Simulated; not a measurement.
# Magnetic state of GaNi from several starts

Wanted: the moments of GaNi and the energy of each order that was tried.

Method: LDA; plane-wave spin-polarised DFT, collinear, default PAW files, self-consistent single point.

The database entry behind the starting cell differs from later determinations by our own check (about 0.2 % long), so it need not match the best structure at ambient conditions.

## 1. The starting structure

It takes space group Pm-3m (No. 221, cubic). Conventional cell: a = 2.886 Å, b = 2.886 Å, c = 2.886 Å, α = 90.00°, β = 90.00°, γ = 90.00°. Ga has 8 Ni at 2.50 Å nearest. Nearest to Ni lie 8 Ga at 2.50 Å. Farther neighbours are not listed.

## 2. Start 1: ferro +

The first start has every moment pointing the same way.

File input.yaml:

```yaml
crystal:
  lattice:
    - [2.886, 0.0, 0.0]
    - [0.0, 2.886, 0.0]
    - [0.0, 0.0, 2.886]
  atoms:
    - { symbol: Ga, position: [0.0, 0.0, 0.0] }
    - { symbol: Ni, position: [0.5, 0.5, 0.5], spin: 1.0 }
magnetization:
  spin_polarized: true
kpoints:
  mp_grid: { grid: [14, 14, 14] }
hamiltonian:
  xc: lda
scf:
  occupations: { method: fermi_dirac, width: 0.1 }
  lower_state_search: "off"
checkpoint:
  write: ground.run
  compress: false
  write_wavefunctions: false
  write_every: 100000
```

On the command line:

```
> dft run input.yaml --threads 2 --pin off --max-ram 5120MiB --backend cpu --events-out ev --progress --plain --runs-dir out
```

Numbers of over 12 decimals in the logs are rounded to 6 here.

The program printed:

```text
Engine: dft, aarch64-unknown-linux-gnu
Pseudopotentials: kind: paw
Pseudopotential: Ga, paw, valence charge 13, recommended cutoff 420 eV (normal), Ga.paw
Pseudopotential: Ni, paw, valence charge 18, recommended cutoff 420 eV (normal), Ni.paw
Functional definition: SPW92
  exchange = slater_x
  correlation = pw_c
Crystal: 2 atoms, lattice volume = 24.037 Å³
Basis set: ecut = 420 eV, 461 PW (Γ)
Bands: 20, of which v1, the nominal top of the filled ones, is band 16 counted from 1 (15 counted from 0)
Symmetry: 48 space group operations
Space group: Pm-3m (ITA 221), of the structure as read, at distance tolerance 2.9e-5 Å
Magnetic group: BNS 221.92 (UNI 1594), of the structure as read, at distance tolerance 2.9e-5 Å
k-points: 120 of 2744
Non-local potential: Ga, projectors of the file, l = 0: 2, l = 1: 2, l = 2: 3, l = 3: 1
Non-local potential: Ni, projectors of the file, l = 0: 3, l = 1: 2, l = 2: 3, l = 3: 1
PAW form: soft (Blöchl's): semilocal exchange-correlation on the pseudo side does not see the compensation charge
PAW frozen core: Ga, regenerated for the run's functional, and the local potential with it (the file was generated under x = pbe(κ = 0.804, μ = 0.219515), c = pbe(β = 0.066725))
PAW frozen core: Ni, regenerated for the run's functional, and the local potential with it (the file was generated under x = pbe(κ = 0.804, μ = 0.219515), c = pbe(β = 0.066725))
PAW one-centre angular grid: Ga, 590 points (default); XC on 64 Gauss nodes
PAW one-centre angular grid: Ni, 590 points (default); XC on 64 Gauss nodes
Initial density: superposition of atomic densities (chi_scale 0.1, normalization cell)
Starting moments: Σ|m| = 1 μB on 1 of 2 sites
Initial wavefunctions: pseudopotential atomic-orbital guess
Functional: x = slater, c = lda
SCF iter   1: F=—  HF=-9481.855006 eV  |F-HF|=—  |Δ(HF+E_count)|=         —  Δρ=1.45e-1 (↑2.58e-2 ↓1.45e-1)  dr2=4.70e0  dr2_m=1.19e0  M=0.140 μB ∫|m|=0.206 μB  β_m=0.30  ethr=3.10e-3  ⟨swp⟩=5.1  Hψ=19621  notcnv=0
preconditioner: auto → none  [metal: Δε(μ)=0.049 eV  Ē_g=14.694 eV  σ=0.100 eV  W_gap=0.12  n_scr=6 (ndim 8)  ℏωp=36.3 eV  f_vac=0.000  D(μ)=0.62/eV (n_scr^D=0)  sad-step TF]
SCF iter   2: F=—  HF=-9481.370270 eV  |F-HF|=—  |Δ(HF+E_count)|=   4.85e-1  Δρ=5.59e-2 (↑5.59e-2 ↓4.76e-2)  dr2=4.00e-1  dr2_m=5.12e-1  M=0.179 μB ∫|m|=0.235 μB  β_m=0.30  ethr=3.10e-3  ⟨swp⟩=3.3  Hψ=10536  notcnv=0  defer=28
SCF iter   3: F=—  HF=-9481.219169 eV  |F-HF|=—  |Δ(HF+E_count)|=   1.51e-1  Δρ=4.51e-2 (↑3.45e-2 ↓4.51e-2)  dr2=1.88e-1  dr2_m=3.22e-1  M=0.144 μB ∫|m|=0.192 μB  β_m=0.30  ethr=1.29e-3  ⟨swp⟩=2.8  Hψ=9550  notcnv=0  defer=25
SCF iter   4: F=—  HF=-9481.159266 eV  |F-HF|=—  |Δ(HF+E_count)|=   5.99e-2  Δρ=3.10e-2 (↑3.10e-2 ↓2.68e-2)  dr2=3.77e-3  dr2_m=1.82e-1  M=0.132 μB ∫|m|=0.173 μB  β_m=0.30  ethr=6.05e-4  ⟨swp⟩=2.3  Hψ=7477  notcnv=0  defer=25
SCF iter   5: F=—  HF=-9481.173539 eV  |F-HF|=—  |Δ(HF+E_count)|=   1.43e-2  Δρ=2.43e-2 (↑2.43e-2 ↓2.23e-2)  dr2=1.06e-3  dr2_m=1.19e-1  M=0.108 μB ∫|m|=0.143 μB  β_m=0.30  ethr=1.22e-5  ⟨swp⟩=2.0  Hψ=9840  notcnv=0  defer=24
SCF iter   6: F=—  HF=-9481.183647 eV  |F-HF|=—  |Δ(HF+E_count)|=   1.01e-2  Δρ=2.02e-2 (↑2.02e-2 ↓1.75e-2)  dr2=1.52e-3  dr2_m=7.83e-2  M=0.089 μB ∫|m|=0.119 μB  β_m=0.30  ethr=3.40e-6  ⟨swp⟩=2.0  Hψ=8127  notcnv=0  defer=24
Mixer restart at iter 6: flushing history
spin-set hold released at iteration 6 (site moments contracting): the magnetisation degrees of freedom join the quasi-Newton model from the next iteration; the mixer history was flushed
SCF iter   7: F=—  HF=-9481.188231 eV  |F-HF|=—  |Δ(HF+E_count)|=   4.58e-3  Δρ=1.69e-2 (↑1.43e-2 ↓1.69e-2)  dr2=1.06e-3  dr2_m=5.35e-2  M=0.071 μB ∫|m|=0.097 μB  β_m=0.58  ethr=3.40e-6  ⟨swp⟩=1.8  Hψ=6471  notcnv=0  defer=24
SCF iter   8: F=—  HF=-9481.276177 eV  |F-HF|=—  |Δ(HF+E_count)|=   8.79e-2  Δρ=3.43e-2 (↑3.43e-2 ↓2.64e-2)  dr2=6.05e-1  dr2_m=3.45e-3  M=0.027 μB ∫|m|=0.037 μB  β_m=0.16  ethr=3.40e-6  ⟨swp⟩=3.7  Hψ=11995  notcnv=0  defer=24  recentre
SCF iter   9: F=—  HF=-9481.194028 eV  |F-HF|=—  |Δ(HF+E_count)|=   8.21e-2  Δρ=9.18e-3 (↑8.87e-3 ↓9.18e-3)  dr2=2.04e-5  dr2_m=1.80e-2  M=0.041 μB ∫|m|=0.058 μB  β_m=0.40  ethr=3.40e-6  ⟨swp⟩=3.1  Hψ=12510  notcnv=0  defer=14
SCF iter  10: F=—  HF=-9481.197036 eV  |F-HF|=—  |Δ(HF+E_count)|=   3.01e-3  Δρ=4.06e-4 (↑3.50e-4 ↓4.06e-4)  dr2=6.35e-6  dr2_m=2.94e-5  M=0.000 μB ∫|m|=0.003 μB  β_m=0.64  ethr=6.59e-8  ⟨swp⟩=3.0  Hψ=9928  notcnv=0  defer=14
SCF iter  11: F=—  HF=-9481.197063 eV  |F-HF|=—  |Δ(HF+E_count)|=   2.76e-5  Δρ=1.58e-4 (↑9.33e-5 ↓1.58e-4)  dr2=3.32e-6  dr2_m=2.45e-6  M=-0.000 μB ∫|m|=0.001 μB  β_m=0.82  ethr=2.05e-8  ⟨swp⟩=2.5  Hψ=8179  notcnv=0  defer=14
SCF iter  12: F=—  HF=-9481.197066 eV  |F-HF|=—  |Δ(HF+E_count)|=   2.84e-6  Δρ=3.11e-5 (↑3.11e-5 ↓1.77e-5)  dr2=2.79e-7  dr2_m=2.22e-8  M=-0.000 μB ∫|m|=0.000 μB  β_m=0.80  ethr=1.07e-8  ⟨swp⟩=1.5  Hψ=5493  notcnv=0  defer=14
iter 13 did not close the SCF: its close was put off for a magnetic moment that had not settled (scf_convergence_deferred on its scf_iter line)
SCF iter  13: F=-9481.197066 eV  HF=-9481.197066 eV  |F-HF|=1.85e-9  |Δ(HF+E_count)|=   2.66e-8  Δρ=3.36e-6 (↑3.36e-6 ↓2.56e-6)  dr2=3.37e-9  dr2_m=1.14e-9  M=-0.000 μB ∫|m|=0.000 μB  β_m=0.86  ethr=3.23e-10  ⟨swp⟩=3.0  Hψ=12412  notcnv=0
SCF iter  14: F=-9481.197066 eV  HF=-9481.197066 eV  |F-HF|=1.92e-9  |Δ(HF+E_count)|=   2.12e-9  Δρ=1.18e-6 (↑1.18e-6 ↓1.04e-6)  dr2=6.90e-10  dr2_m=1.34e-11  M=-0.000 μB ∫|m|=0.000 μB  ethr=1.09e-11  ⟨swp⟩=1.4  Hψ=13548  notcnv=0
WARN: the starting moments were not kept: the SCF closed with an absolute magnetisation of 2.1e-6 μB, where they sum to 1 μB in size (1 site). That is at most 0.1 of that sum. Measured as dr2_m measures the in/out step, that magnetisation stands 7.6e-13 eV from none, at or under the dr2_threshold of 1.0e-7 eV: it is no larger than a step whose dr2_m would equal this threshold. The system may hold no moment; this SCF  [...]
SCF 1 converged in 14 iterations: F = -9481.197066 eV  dr2 = 6.90e-10
  greatest PAW one-centre occupation: 1.002 electrons in one spin orbital (limit 2), on the Ni atom at site 1 (counted from 0), in its partial waves of l = 1
SCF converged after 14 iterations
Magnetization: -0.0000 μB (15.5000 up, 15.5000 down)
Absolute magnetization: 0.0000 μB (∫|ρ↑−ρ↓|, with the PAW one-centre terms)
Spin contamination: 0.0000 ħ² per cell (⟨S²⟩ above its minimum at these occupations)
Per-site moments (μB) at R_I (Å): [(-1.8537461304913241e-7, 1.030982), (-3.7227782589738423e-7, 1.030982)]
Free energy (F): -9481.197066 eV
Harris-Foulkes:  -9481.197066 eV  (|F-HF|=1.92e-9)
Internal energy: -9481.167760 eV  (E = F + TS)
E sigma→0 (E₀):  -9481.182413 eV
Entropy (-TS):   -0.029306 eV (-14.653 meV/atom)
Fermi energy:    16.321478 eV
--- Per-component energies (eV) ---
  E_band       = -272.406825
  E_kinetic    = 404.472538
  E_local      = -5164.955792  (includes V_loc(G=0)·N_el)
  E_nonlocal   = 1070.871367
  E_hartree    = 2268.713586
  E_xc         = -154.579073
  E_vxc        = -169.720417  (∫ρ·V_xc dr)
  E_paw        = -3481.948927  (= ΣΔE_a)
  E_vpaw       = -950.502925  (= ΣTr[D̂ρ^β])
  E_aug_tail   = 0.000342  (compensation charges beyond the density's cutoff)
  E_ewald      = -4425.904401
  E_core_change = 2.162600  (= ΣΔE_core)
  E_smearing   = -0.029306  (= −TS)
  E_closure    = -0.000000  (closes the sum)
  Σ components = -9481.197066   (vs F -9481.197066, Δ=0.00e0)
```

Wall time 4.7 s (2 threads of Arm Neoverse V1, shared host); peak memory 0.35 GiB; 9 s of CPU time.

Reading the cycles: dr2 is the Hartree energy of the density residual (eV), the measure of convergence; HF is the Harris–Foulkes estimate of the energy, which meets the free energy F at convergence.

The site moment vanishes on all atoms.

The run ends non-magnetic by the rule used here (no moment over 0.15 μB; the largest is 0.000).

## 3. Run 2 (antiferro q=(1/2,1/2,1/2) +−)

Wavevectors q are in fractions of the reciprocal vectors of the first cell as typed.

Opposed moments come next; the k mesh has the same density, so that energies compare.

The cell is doubled to 4 atoms to hold this order.

input.yaml, the sections that differ from step 2:

```yaml
crystal:
  lattice:
    - [5.772, 0.0, 0.0]
    - [2.886, 2.886, 0.0]
    - [2.886, 0.0, 2.886]
  atoms:
    - { symbol: Ga, position: [0.0, 0.0, 0.0] }
    - { symbol: Ga, position: [0.5, 0.0, 0.0] }
    - { symbol: Ni, position: [0.75, 0.5, 0.5], spin: 1.0 }
    - { symbol: Ni, position: [0.25, 0.5, 0.5], spin: -1.0 }
kpoints:
  mp_grid: { grid: [7, 14, 14] }
# magnetization, hamiltonian, scf, checkpoint: as in step 2
```

The program printed:

```text
[...]
Crystal: 4 atoms, lattice volume = 48.075 Å³
Basis set: ecut = 420 eV, 941 PW (Γ)
Bands: 39, of which v1, the nominal top of the filled ones, is band 31 counted from 1 (30 counted from 0)
[... 1 set-up line as in the run before ...]
[...]
k-points: 60 of 1372
[...]
Starting moments: Σ|m| = 2 μB on 2 of 4 sites
Starting magnetic order: antiferromagnet; a translation exchanges its spin sublattices: spin-degenerate at every k-point
[...]
SCF iter   1: F=—  HF=-18963.724634 eV  |F-HF|=—  |Δ(HF+E_count)|=         —  Δρ=1.03e-1 (↑1.03e-1 ↓1.03e-1)  dr2=9.43e0  dr2_m=2.26e0  M=0.000 μB ∫|m|=0.417 μB  β_m=0.30  ethr=3.10e-3  ⟨swp⟩=5.0  Hψ=7872  notcnv=0  defer=18
[...]
spin=Collinear: Kerker preconditioning applied to the charge; magnetization (m = ρ↑ − ρ↓) channel mixes plain (no charge-response kernel on spin).
SCF iter   2: F=—  HF=-18962.741450 eV  |F-HF|=—  |Δ(HF+E_count)|=   9.83e-1  Δρ=5.23e-2 (↑5.23e-2 ↓5.23e-2)  dr2=8.05e-1  dr2_m=1.04e0  M=0.000 μB ∫|m|=0.442 μB  β_m=0.30  ethr=3.10e-3  ⟨swp⟩=4.0  Hψ=5322  notcnv=0  defer=111
[...]
SCF iter  15: F=-18962.394132 eV  HF=-18962.394132 eV  |F-HF|=5.20e-10  |Δ(HF+E_count)|=  5.13e-10  Δρ=4.69e-7 (↑4.69e-7 ↓4.69e-7)  dr2=4.07e-10  dr2_m=5.46e-12  M=0.000 μB ∫|m|=0.000 μB  ethr=1.66e-11  ⟨swp⟩=1.1  Hψ=5919  notcnv=0
[...]
SCF 1 converged in 15 iterations: F = -18962.394132 eV  dr2 = 4.07e-10
[...]
SCF converged after 15 iterations
Magnetization: 0.0000 μB (31.0000 up, 31.0000 down)
Absolute magnetization: 0.0000 μB (∫|ρ↑−ρ↓|, with the PAW one-centre terms)
[...]
Per-site moments (μB) at R_I (Å): [(-7.162237688508317e-18, 1.030982), (7.162237688508311e-18, 1.030982), (7.263326038240991e-8, 1.030982), (-7.263326038240991e-8, 1.030982)]
Free energy (F): -18962.394132 eV
[...]
Internal energy: -18962.335520 eV  (E = F + TS)
E sigma→0 (E₀):  -18962.364826 eV
Entropy (-TS):   -0.058613 eV (-14.653 meV/atom)
Fermi energy:    16.321472 eV
[...]
```

Run time: 5.5 s. Hardware: 2 threads; peak memory 0.43 GiB.

The site moment vanishes on all atoms.

The run ends non-magnetic by the rule used here (no moment over 0.15 μB; the largest is 0.000).

## 4. What came out

```yaml
lowest_state_found: non-magnetic
starts_that_kept_a_moment: 0 of 2
```

**Reading.** None of the 2 starts keeps a moment, so these runs find no magnetism at this level; orders in larger cells may still exist. The runs' energies spread over under 0.001 meV an atom.

**Limits.** Only free energies at a smearing of 0.1 eV are compared; with states at the Fermi level the differences shift at zero width. Only 1 distinct collinear end states were compared; further patterns, canted and longer-period orders are not in the ranking. The cell is a database entry; whether it is the phase that this substance takes at low temperature was not checked, so the results belong to this structure alone. The program's own search for lower states was off in the run that this rests on.

[Logs and program files are shortened in this print: banners, set-up blocks, solver, clock and traceback lines can be left out without a mark of their own.]

[Logs are printed without paths, hosts, clocks, repeated set-up lines and the standing remarks that a program may print on its own settings, such as how far it seeks lower states.]

[Hosts, paths, dates, database ids (printed as entryN), source tags and the programs' standing remarks are cut or masked in the printed files.]

[Where a cell is said to come from a database of computed structures, the database is the Materials Project.]
